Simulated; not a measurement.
**CrAgSe2: parallel and opposed starts**

A self-consistent run ends on one state, which hangs on the start. Several orders of CrAgSe2 are therefore started and their energies compared.

Main program and level: unnamed code; PBE with U = 3.5 eV on Cr d; plane-wave spin-polarised DFT, collinear, PAW, self-consistent single point; PAW set soft_1.

Experimental background.

“The planar triangular S=3/2 magnet AgCrSe2: magnetic frustration, short range correlations, and field tuned anisotropic cycloidal magnetic order” (2021, arxiv:2109.02582) reports for AgCrSe2, hexagonal delafossite-type, polar R3m, by neutron powder diffraction, Rietveld refinement (polycrystalline powder, 1.5 K): moment (ordered Cr moment) 2.53 ± 0.05 μB [ordered moment reduced below the saturation value, possibly by structural disorder or …].

**1. The starting structure**

It takes space group R3m (No. 160, trigonal). The conventional cell has a = 3.682 Å, b = 3.682 Å, c = 21.230 Å, α = 90.00°, β = 90.00°, γ = 120.00°. Cr has 6 Se at 2.46 to 2.59 Å nearest. Ag has 4 Se at 2.46 to 2.85 Å nearest. Se has 1 Ag at 2.46 Å and 3 Cr at 2.59 Å nearest. Nearest to Se lie 3 Cr at 2.46 Å and 3 Ag at 2.85 Å. Farther neighbours and most contacts between anions are not listed.

**2. Order 1, typed as ferro +**

A self-consistent run from these starting moments shows which magnetic state they lead to.

All moments start parallel, the simplest order.

input.yaml

```yaml
crystal:
  lattice:
    - [1.841, 1.0629018456, 7.0766666667]
    - [-1.841, 1.0629018456, 7.0766666667]
    - [0.0, -2.1258036912, 7.0766666667]
  atoms:
    - { symbol: Cr, position: [0.0, 0.0, 0.0], spin: 3.0 }
    - { symbol: Ag, position: [0.148, 0.148, 0.148] }
    - { symbol: Se, position: [0.264, 0.264, 0.264] }
    - { symbol: Se, position: [0.725, 0.725, 0.725] }
magnetization:
  spin_polarized: true
kpoints:
  mp_grid: { grid: [8, 8, 8] }
hamiltonian:
  xc: pbe
  hubbard:
    sites: [{ species: Cr, l: d, u_eff: 3.5 }]
    projectors: ortho-atomic
  pseudopotentials: { kind: paw, paw: { folder: soft_1 } }
scf:
  occupations: { method: fermi_dirac, width: 0.05 }
checkpoint:
  write: ground.run
  compress: false
  write_wavefunctions: false
  write_every: 100000
```

Launch:

```sh
dft run input.yaml --threads 4 --pin off --max-ram 8192MiB --backend cpu --events-out ev --progress --plain --runs-dir out
```

Numbers of over 12 decimals in the logs are rounded to 6 here.

Log:

```text
basis.fft_grid_basis auto: the FFT boxes are laid along the combinations [[1, 0, -1], [0, 1, -1], [0, 0, 1]] of the cell's own vectors, 3.682, 3.682 and 7.389 Å long. The dense box has 25×25×50 points. Along the cell's own vectors, as sized, it would have 50×50×50, 4.00 times as many. Of the 6 symmetry operations that the crystal satisfies within crystal.symmetry.tolerance (time reversal apart; of a slab, those that  [...]
Engine: dft, x86_64-unknown-linux-gnu
Pseudopotentials: kind: paw
Pseudopotential: Cr, paw, valence charge 14, recommended cutoff 420 eV (normal), soft_1/Cr.paw
Pseudopotential: Ag, paw, valence charge 19, recommended cutoff 420 eV (normal), soft_1/Ag.paw
Pseudopotential: Se, paw, valence charge 16, recommended cutoff 420 eV (normal), soft_1/Se.paw
Functional definition: PBE
  parameter kappa = 0.804
  parameter beta = 0.066725
  exchange = pbe_x(kappa = kappa, mu = beta*pi^2/3)
  correlation = pbe_c(beta = beta)
Crystal: 4 atoms, lattice volume = 83.086 Å³
Basis set: ecut = 420 eV, 1637 PW (Γ), FFT grids on a1−a3, a2−a3, a3
Bands: 41, of which v1, the nominal top of the filled ones, is band 33 counted from 1 (32 counted from 0)
Symmetry: 6 space group operations
Space group: R3m (ITA 160), of the structure as read, at distance tolerance 4.4e-5 Å
Magnetic group: BNS 160.65 (UNI 1295), of the structure as read, at distance tolerance 4.4e-5 Å
k-points: 65 of 512 (time reversal used)
Non-local potential: Cr, projectors of the file, l = 0: 3, l = 1: 2, l = 2: 3, l = 3: 1
Non-local potential: Ag, projectors of the file, l = 0: 3, l = 1: 2, l = 2: 2, l = 3: 1
Non-local potential: Se, projectors of the file, l = 0: 2, l = 1: 2, l = 2: 3, l = 3: 1
PAW form: soft (Blöchl's): semilocal exchange-correlation on the pseudo side does not see the compensation charge
PAW one-centre angular grid: Cr, 590 points (default); XC on 64 Gauss nodes
PAW one-centre angular grid: Ag, 590 points (default); XC on 64 Gauss nodes
PAW one-centre angular grid: Se, 590 points (default); XC on 64 Gauss nodes
Initial density: superposition of atomic densities (chi_scale 0.1, normalization cell, long waves kept (reshape's long-wave potential 0.12 eV rms))
Starting moments: Σ|m| = 3 μB on 1 of 4 sites
Initial wavefunctions: pseudopotential atomic-orbital guess
Functional: x = pbe(κ = 0.804, μ = 0.219515), c = pbe(β = 0.066725)
SCF iter   1: F=—  HF=-21906.187753 eV  |F-HF|=—  |Δ(HF+E_count)|=         —  Δρ=5.50e-2 (↑5.50e-2 ↓2.73e-2)  dr2=1.15e1  dr2_m=3.68e-1  M=3.078 μB ∫|m|=4.177 μB  β_m=1.00  ethr=3.10e-3  ⟨swp⟩=5.6  Hψ=18178  notcnv=0  defer=5
preconditioner: auto → Kerker (q_TF=auto, 2.619 Å⁻¹)  [metal: Δε(μ)=0.025 eV  Ē_g=8.710 eV  σ=0.050 eV  W_gap=0.13  n_scr=28 (ndim 8)  ℏωp=21.9 eV  f_vac=0.043  D(μ)=1.34/eV (n_scr^D=2)]
spin=Collinear: Kerker preconditioning applied to the charge; magnetization (m = ρ↑ − ρ↓) channel mixes plain (no charge-response kernel on spin).
SCF iter   2: F=—  HF=-21905.735604 eV  |F-HF|=—  |Δ(HF+E_count)|=   4.52e-1  Δρ=1.78e-2 (↑1.78e-2 ↓1.31e-2)  dr2=2.18e0  dr2_m=3.35e-2  M=3.004 μB ∫|m|=4.251 μB  β_m=1.00  ethr=3.10e-3  ⟨swp⟩=3.0  Hψ=8826  notcnv=0  defer=284
SCF iter   3: F=—  HF=-21905.797604 eV  |F-HF|=—  |Δ(HF+E_count)|=   6.20e-2  Δρ=1.18e-2 (↑1.18e-2 ↓1.00e-2)  dr2=1.30e0  dr2_m=3.00e-3  M=3.002 μB ∫|m|=4.290 μB  β_m=1.00  ethr=3.10e-3  ⟨swp⟩=2.0  Hψ=5913  notcnv=0  defer=284
SCF iter   4: F=—  HF=-21905.656211 eV  |F-HF|=—  |Δ(HF+E_count)|=   1.41e-1  Δρ=5.02e-3 (↑5.02e-3 ↓3.50e-3)  dr2=1.23e-1  dr2_m=2.23e-3  M=3.002 μB ∫|m|=4.304 μB  β_m=1.00  ethr=2.00e-3  ⟨swp⟩=3.0  Hψ=8155  notcnv=0  defer=288
SCF iter   5: F=—  HF=-21905.691832 eV  |F-HF|=—  |Δ(HF+E_count)|=   3.56e-2  Δρ=4.84e-3 (↑4.84e-3 ↓2.95e-3)  dr2=7.65e-2  dr2_m=2.69e-3  M=3.001 μB ∫|m|=4.240 μB  β_m=0.30  ethr=1.89e-4  ⟨swp⟩=2.1  Hψ=7160  notcnv=0  defer=275
SCF iter   6: F=—  HF=-21905.712501 eV  |F-HF|=—  |Δ(HF+E_count)|=   2.07e-2  Δρ=2.24e-3 (↑1.90e-3 ↓2.24e-3)  dr2=1.64e-2  dr2_m=1.97e-4  M=3.003 μB ∫|m|=4.257 μB  β_m=1.00  ethr=1.18e-4  ⟨swp⟩=2.1  Hψ=7648  notcnv=0  defer=275
SCF iter   7: F=—  HF=-21905.729422 eV  |F-HF|=—  |Δ(HF+E_count)|=   1.69e-2  Δρ=1.36e-3 (↑9.93e-4 ↓1.36e-3)  dr2=4.35e-3  dr2_m=2.71e-4  M=3.002 μB ∫|m|=4.224 μB  β_m=0.30  ethr=2.53e-5  ⟨swp⟩=2.0  Hψ=6027  notcnv=0  defer=276
SCF iter   8: F=—  HF=-21905.739677 eV  |F-HF|=—  |Δ(HF+E_count)|=   1.03e-2  Δρ=1.05e-3 (↑6.84e-4 ↓1.05e-3)  dr2=1.38e-3  dr2_m=2.36e-4  M=3.002 μB ∫|m|=4.208 μB  β_m=0.30  ethr=6.69e-6  ⟨swp⟩=2.0  Hψ=9987  notcnv=0  defer=276
SCF iter   9: F=—  HF=-21905.746665 eV  |F-HF|=—  |Δ(HF+E_count)|=   6.99e-3  Δρ=2.63e-3 (↑2.63e-3 ↓3.39e-4)  dr2=6.97e-3  dr2_m=1.48e-3  M=3.001 μB ∫|m|=4.171 μB  β_m=0.30  ethr=2.12e-6  ⟨swp⟩=2.0  Hψ=9690  notcnv=0  defer=275
SCF iter  10: F=—  HF=-21905.750697 eV  |F-HF|=—  |Δ(HF+E_count)|=   4.03e-3  Δρ=2.00e-3 (↑2.00e-3 ↓4.11e-4)  dr2=3.70e-3  dr2_m=1.06e-3  M=3.001 μB ∫|m|=4.157 μB  β_m=0.30  ethr=2.12e-6  ⟨swp⟩=2.1  Hψ=7150  notcnv=0  defer=275
[...]
SCF iter  14: F=—  HF=-21905.755740 eV  |F-HF|=—  |Δ(HF+E_count)|=   6.07e-4  Δρ=6.76e-4 (↑6.76e-4 ↓5.76e-4)  dr2=2.32e-5  dr2_m=2.98e-4  M=3.002 μB ∫|m|=4.122 μB  β_m=0.30  ethr=5.58e-7  ⟨swp⟩=2.0  Hψ=6431  notcnv=0  defer=275
SCF iter  15: F=—  HF=-21905.756183 eV  |F-HF|=—  |Δ(HF+E_count)|=   4.43e-4  Δρ=8.03e-4 (↑8.03e-4 ↓4.57e-4)  dr2=1.65e-4  dr2_m=3.01e-4  M=3.002 μB ∫|m|=4.112 μB  β_m=0.30  ethr=3.57e-8  ⟨swp⟩=2.0  Hψ=7876  notcnv=0  defer=275
Mixer restart at iter 15: flushing history
spin-set hold released at iteration 15 (site moments contracting): the magnetisation degrees of freedom join the quasi-Newton model from the next iteration; the mixer history was flushed
SCF iter  16: F=—  HF=-21905.756492 eV  |F-HF|=—  |Δ(HF+E_count)|=   3.08e-4  Δρ=6.77e-4 (↑6.77e-4 ↓4.22e-4)  dr2=1.09e-4  dr2_m=2.29e-4  M=3.002 μB ∫|m|=4.106 μB  β_m=0.45  ethr=3.57e-8  ⟨swp⟩=2.0  Hψ=9139  notcnv=0  defer=275
SCF iter  17: F=—  HF=-21905.757156 eV  |F-HF|=—  |Δ(HF+E_count)|=   6.65e-4  Δρ=4.57e-4 (↑4.57e-4 ↓2.00e-4)  dr2=1.07e-4  dr2_m=8.10e-5  M=3.002 μB ∫|m|=4.080 μB  β_m=0.66  ethr=3.57e-8  ⟨swp⟩=2.5  Hψ=9648  notcnv=0  defer=275
SCF iter  18: F=—  HF=-21905.757285 eV  |F-HF|=—  |Δ(HF+E_count)|=   1.28e-4  Δρ=1.33e-4 (↑1.33e-4 ↓8.32e-5)  dr2=3.55e-5  dr2_m=8.81e-7  M=3.002 μB ∫|m|=4.060 μB  β_m=0.73  ethr=3.57e-8  ⟨swp⟩=2.6  Hψ=9832  notcnv=0  defer=275
SCF iter  19: F=—  HF=-21905.757294 eV  |F-HF|=—  |Δ(HF+E_count)|=   9.36e-6  Δρ=4.01e-5 (↑4.01e-5 ↓3.59e-5)  dr2=6.92e-6  dr2_m=5.12e-8  M=3.002 μB ∫|m|=4.061 μB  β_m=0.87  ethr=3.57e-8  ⟨swp⟩=2.0  Hψ=7403  notcnv=0  defer=275
SCF iter  20: F=—  HF=-21905.757294 eV  |F-HF|=—  |Δ(HF+E_count)|=   2.34e-7  Δρ=6.78e-6 (↑6.37e-6 ↓6.78e-6)  dr2=7.13e-7  dr2_m=1.50e-9  M=3.002 μB ∫|m|=4.061 μB  β_m=0.90  ethr=1.06e-8  ⟨swp⟩=1.5  Hψ=5766  notcnv=0  defer=275
SCF iter  21: F=—  HF=-21905.757294 eV  |F-HF|=—  |Δ(HF+E_count)|=   5.59e-8  Δρ=6.96e-6 (↑6.96e-6 ↓4.86e-6)  dr2=4.47e-7  dr2_m=1.75e-9  M=3.002 μB ∫|m|=4.061 μB  β_m=0.84  ethr=1.10e-9  ⟨swp⟩=2.2  Hψ=8088  notcnv=0  defer=275
SCF iter  22: F=-21905.757293 eV  HF=-21905.757294 eV  |F-HF|=6.73e-8  |Δ(HF+E_count)|=   6.61e-8  Δρ=3.17e-6 (↑3.17e-6 ↓2.57e-6)  dr2=9.16e-8  dr2_m=3.29e-10  M=3.002 μB ∫|m|=4.061 μB  ethr=1.54e-10  ⟨swp⟩=1.8  Hψ=14691  notcnv=0
SCF 1 converged in 22 iterations: F = -21905.757293 eV  dr2 = 9.16e-8
  greatest PAW one-centre occupation: 1.001 electrons in one spin orbital (limit 2), on the Ag atom at site 1 (counted from 0), in its partial waves of l = 0
SCF converged after 22 iterations
Magnetization: 3.0017 μB (34.0008 up, 30.9992 down)
Absolute magnetization: 4.0507 μB (∫|ρ↑−ρ↓|, with the PAW one-centre terms)
Spin contamination: 0.2771 ħ² per cell (⟨S²⟩ above its minimum at these occupations)
Per-site moments (μB) at R_I (Å): [(3.092872, 1.014844), (-0.028225, 1.015856), (-0.200496, 1.015856), (-0.132505, 1.014844)]
Free energy (F): -21905.757293 eV
Harris-Foulkes:  -21905.757294 eV  (|F-HF|=6.73e-8)
Internal energy: -21905.754642 eV  (E = F + TS)
E sigma→0 (E₀):  -21905.755968 eV
Entropy (-TS):   -0.002652 eV (-0.663 meV/atom)
Fermi energy:    10.764757 eV
--- Per-component energies (eV) ---
  E_band       = -1305.831883
  E_kinetic    = 992.578236
  E_local      = -9522.029336  (includes V_loc(G=0)·N_el)
  E_nonlocal   = -627.672742
  E_hartree    = 4769.392526
  E_xc         = -444.071552
  E_vxc        = -528.018560  (∫ρ·V_xc dr)
  E_hubbard    = 1.853069  (on-site DFT+U / exact-exchange correction)
  E_vhub       = -4.705484  (the Hubbard potential's part of the band-sum identity)
  E_paw        = -9440.186193  (= ΣΔE_a)
  E_vpaw       = -1154.778447  (= ΣTr[D̂ρ^β])
  E_aug_tail   = 0.000471  (compensation charges beyond the density's cutoff)
  E_ewald      = -7635.619120
  E_smearing   = -0.002652  (= −TS)
  E_closure    = 0.000000  (closes the sum)
  Σ components = -21905.757293   (vs F -21905.757293, Δ=0.00e0)
Occupation matrices written to <dir>
```

Elapsed: 6.7 s, on 4 threads of AMD EPYC 9R45, shared host; peak memory 0.7 GiB.

Site moment by atom:

| atom | site moment (μB) |
| --- | --- |
| Cr1 | 3.09 |
| Ag2 | -0.03 |
| Se3 | -0.20 |
| Se4 | -0.13 |

The run ends ferromagnetic, with moments up to 3.09 μB.

**3. Run 2 (antiferro q=(0,0,1/2) +−)**

Wavevectors q are in fractions of the reciprocal vectors of the first cell as typed.

Now an order with opposed moments, at the same cutoff and smearing.

The shells start from the occupation matrices of the lowest run so far, in the hope that the orders share one orbital state.

This order needs a doubled cell of 8 atoms.

input.yaml

```yaml
crystal:
  lattice:
    - [1.841, 1.0629018456, 7.0766666667]
    - [-1.841, 1.0629018456, 7.0766666667]
    - [0.0, -4.2516073824, 14.1533333334]
  atoms:
    - { symbol: Cr, position: [0.0, 0.0, 0.0], spin: 3.0 }
    - { symbol: Cr, position: [0.0, 0.0, 0.5], spin: -3.0 }
    - { symbol: Ag, position: [0.148, 0.148, 0.074] }
    - { symbol: Ag, position: [0.148, 0.148, 0.574] }
    - { symbol: Se, position: [0.264, 0.264, 0.132] }
    - { symbol: Se, position: [0.264, 0.264, 0.632] }
    - { symbol: Se, position: [0.725, 0.725, 0.3625] }
    - { symbol: Se, position: [0.725, 0.725, 0.8625] }
magnetization:
  spin_polarized: true
kpoints:
  mp_grid: { grid: [8, 8, 4] }
hamiltonian:
  xc: pbe
  hubbard:
    occupation_matrices:
      a0_more:
        matrix:
          - [0.9852, 0.0, 0.0, 0.0, 0.0]
          - [0.0, 0.7143, 0.0, 0.0, 0.1828]
          - [0.0, 0.0, 0.7143, 0.1828, 0.0]
          - [0.0, 0.0, 0.1828, 0.8644, 0.0]
          - [0.0, 0.1828, 0.0, 0.0, 0.8644]
      a0_less:
        matrix:
          - [0.0606, 0.0, 0.0, 0.0, 0.0]
          - [0.0, 0.182, 0.0, 0.0, -0.0869]
          - [0.0, 0.0, 0.182, -0.0869, 0.0]
          - [0.0, 0.0, -0.0869, 0.1198, 0.0]
          - [0.0, -0.0869, 0.0, 0.0, 0.1198]
    sites:
      - { site: 0, l: d, u_eff: 3.5, starting_ns: [{ spin: up, occupation_matrix: a0_more }, { spin: down, occupation_matrix: a0_less }] }
      - { site: 1, l: d, u_eff: 3.5, starting_ns: [{ spin: up, occupation_matrix: a0_less }, { spin: down, occupation_matrix: a0_more }] }
    projectors: ortho-atomic
  pseudopotentials: { kind: paw, paw: { folder: soft_1 } }
scf:
  occupations: { method: fermi_dirac, width: 0.05 }
  lower_state_search: "off"
checkpoint:
  write: ground.run
  compress: false
  write_wavefunctions: false
  write_every: 100000
```

Log:

```text
[...]
Crystal: 8 atoms, lattice volume = 166.172 Å³
Basis set: ecut = 420 eV, 3269 PW (Γ)
Bands: 82, of which v1, the nominal top of the filled ones, is band 65 counted from 1 (64 counted from 0)
Symmetry: 2 space group operations
[...]
k-points: 78 of 256 (time reversal used)
[...]
Starting moments: Σ|m| = 6 μB on 2 of 8 sites
Starting magnetic order: antiferromagnet; a translation exchanges its spin sublattices: spin-degenerate at every k-point
[...]
SCF iter   1: F=—  HF=-43812.396013 eV  |F-HF|=—  |Δ(HF+E_count)|=         —  Δρ=3.74e-2 (↑3.74e-2 ↓3.74e-2)  dr2=1.74e1  dr2_m=5.63e-1  M=0.000 μB ∫|m|=7.677 μB  β_m=1.00  ethr=3.10e-3  ⟨swp⟩=5.3  Hψ=20697  notcnv=0  defer=71
[...]
SCF iter   2: F=—  HF=-43811.819565 eV  |F-HF|=—  |Δ(HF+E_count)|=   5.76e-1  Δρ=1.62e-2 (↑1.62e-2 ↓1.62e-2)  dr2=3.73e0  dr2_m=6.94e-2  M=0.000 μB ∫|m|=7.653 μB  β_m=1.00  ethr=3.10e-3  ⟨swp⟩=2.7  Hψ=11207  notcnv=0  defer=547
[...]
spin=Collinear: Resta preconditioning applied to the charge; magnetization (m = ρ↑ − ρ↓) channel mixes plain (no charge-response kernel on spin).
SCF iter   3: F=—  HF=-43811.639340 eV  |F-HF|=—  |Δ(HF+E_count)|=   1.80e-1  Δρ=1.02e-2 (↑1.02e-2 ↓1.02e-2)  dr2=1.82e0  dr2_m=3.07e-3  M=0.000 μB ∫|m|=7.726 μB  β_m=1.00  ethr=2.87e-3  ⟨swp⟩=2.0  Hψ=6829  notcnv=0  defer=563
[...]
SCF iter  15: F=-43811.401364 eV  HF=-43811.401364 eV  |F-HF|=1.63e-8  |Δ(HF+E_count)|=   2.58e-8  Δρ=2.25e-6 (↑2.25e-6 ↓2.25e-6)  dr2=2.69e-8  dr2_m=1.41e-9  M=0.000 μB ∫|m|=7.594 μB  ethr=7.69e-11  ⟨swp⟩=2.9  Hψ=13738  notcnv=0
SCF 1 converged in 15 iterations: F = -43811.401364 eV  dr2 = 2.69e-8
[...]
SCF converged after 15 iterations
Magnetization: 0.0000 μB (65.0000 up, 65.0000 down)
Absolute magnetization: 7.6096 μB (∫|ρ↑−ρ↓|, with the PAW one-centre terms)
[...]
Per-site moments (μB) at R_I (Å): [(3.026347, 1.014844), (-3.026347, 1.014844), (-0.000392255, 1.015856), (0.000392255, 1.015856), (-0.059235, 1.015856), (0.059235, 1.015856), (0.038720, 1.014844), (-0.038720, 1.014844)]
Free energy (F): -43811.401364 eV
[...]
Internal energy: -43811.399845 eV  (E = F + TS)
E sigma→0 (E₀):  -43811.400604 eV
Entropy (-TS):   -0.001520 eV (-0.190 meV/atom)
Fermi energy:    10.837045 eV
[...]
--- Specified on-site occupations, and those of the state reported ---
  electrons in the specified blocks: 9.6136 specified, 9.6010 found
  site 1 (l=d) ↓: largest change of an orbital's occupation 0.0348; electrons 4.1426 specified, 4.1076 found; spectral distance 0.0332
  site 0 (l=d) ↑: largest change of an orbital's occupation 0.0348; electrons 4.1426 specified, 4.1076 found; spectral distance 0.0332
[...]
Occupation matrices written to <dir>
```

Run time: 13 s. Hardware: 4 threads; peak memory 1.8 GiB.

Site moment by atom:

| atom | site moment (μB) |
| --- | --- |
| Cr1 | 3.03 |
| Cr2 | -3.03 |
| Ag3 | 0.00 |
| Ag4 | 0.00 |
| Se5 | -0.06 |
| Se6 | 0.06 |
| Se7 | 0.04 |
| Se8 | -0.04 |

The run ends antiferromagnetic, with moments up to 3.03 μB, 14.2 meV an atom above the first run in free energy.

**4. Ranking**

Lowest of the starts tried; no proof of the ground state. Ranking, by row:

| typed order | final state | order kept | energy over the lowest (meV an atom) | energy (meV a magnetic atom) | largest moment (μB) | net moment (μB a cell) | atoms |
| --- | --- | --- | --- | --- | --- | --- | --- |
| ferro + | ferromagnetic | yes | 0 | 0 | 3.093 | 3.002 | 4 |
| antiferro q=(0,0,1/2) +- | antiferromagnetic | yes | 14.15 | 56.61 | 3.026 | 0 | 8 |

**5. Summary of results**

```
lowest state found                : ferromagnetic (typed ferro +)
largest site moment in that state : 3.09 μB
net moment a cell in that state   : 3 μB
next state                        : antiferromagnetic, 56.6 meV a magnetic atom higher
```

What this shows: Of the runs that finished, the ferromagnetic state from the start «ferro +» lies lowest, with moments up to 3.09 μB, 57 meV a magnetic atom below the next, an antiferromagnetic state. The moments on Cr change by no more than 3 % between the orders, so they keep their size.

Caveats: Only free energies at a smearing of 0.05 eV are compared; with states at the Fermi level the differences shift at zero width. Only 2 distinct end states were reached, which is no proof of the ground state: further patterns and wavevectors are not in the ranking. Computed site moments are spin alone, inside a sphere; measured ones hold the orbital part as well. The cell is a database entry; whether it is the phase that this substance takes at low temperature was not checked, so the results belong to this structure alone. This state has no gap, for one spin at least. Whether the real crystal is a metal was not checked: correlation or a distortion that this level or cell lacks can open a gap in such compounds, and a U can create order in a metal.

Calculation against experiment:

| quantity | measured | PBE with U = 3.5 eV on Cr d |
| --- | --- | --- |
| moment (Cr) (μB) | 2.53 | 3.09 (+22.2 %) |

Measured values from arxiv:2109.02582 (2021).

Verdict: The moment is off by +22.2 %. No cell relaxation is part of this session.

[Logs and program files are shortened in this print: banners, set-up blocks, solver, clock and traceback lines can be left out without a mark of their own.]

[Logs are printed without paths, hosts, clocks, repeated set-up lines and the standing remarks that a program may print on its own settings, such as how far it seeks lower states.]

[Hosts, paths, dates, database ids (printed as entryN), source tags and the programs' standing remarks are cut or masked in the printed files.]

[Where a cell is said to come from a database of computed structures, the database is the Materials Project.]
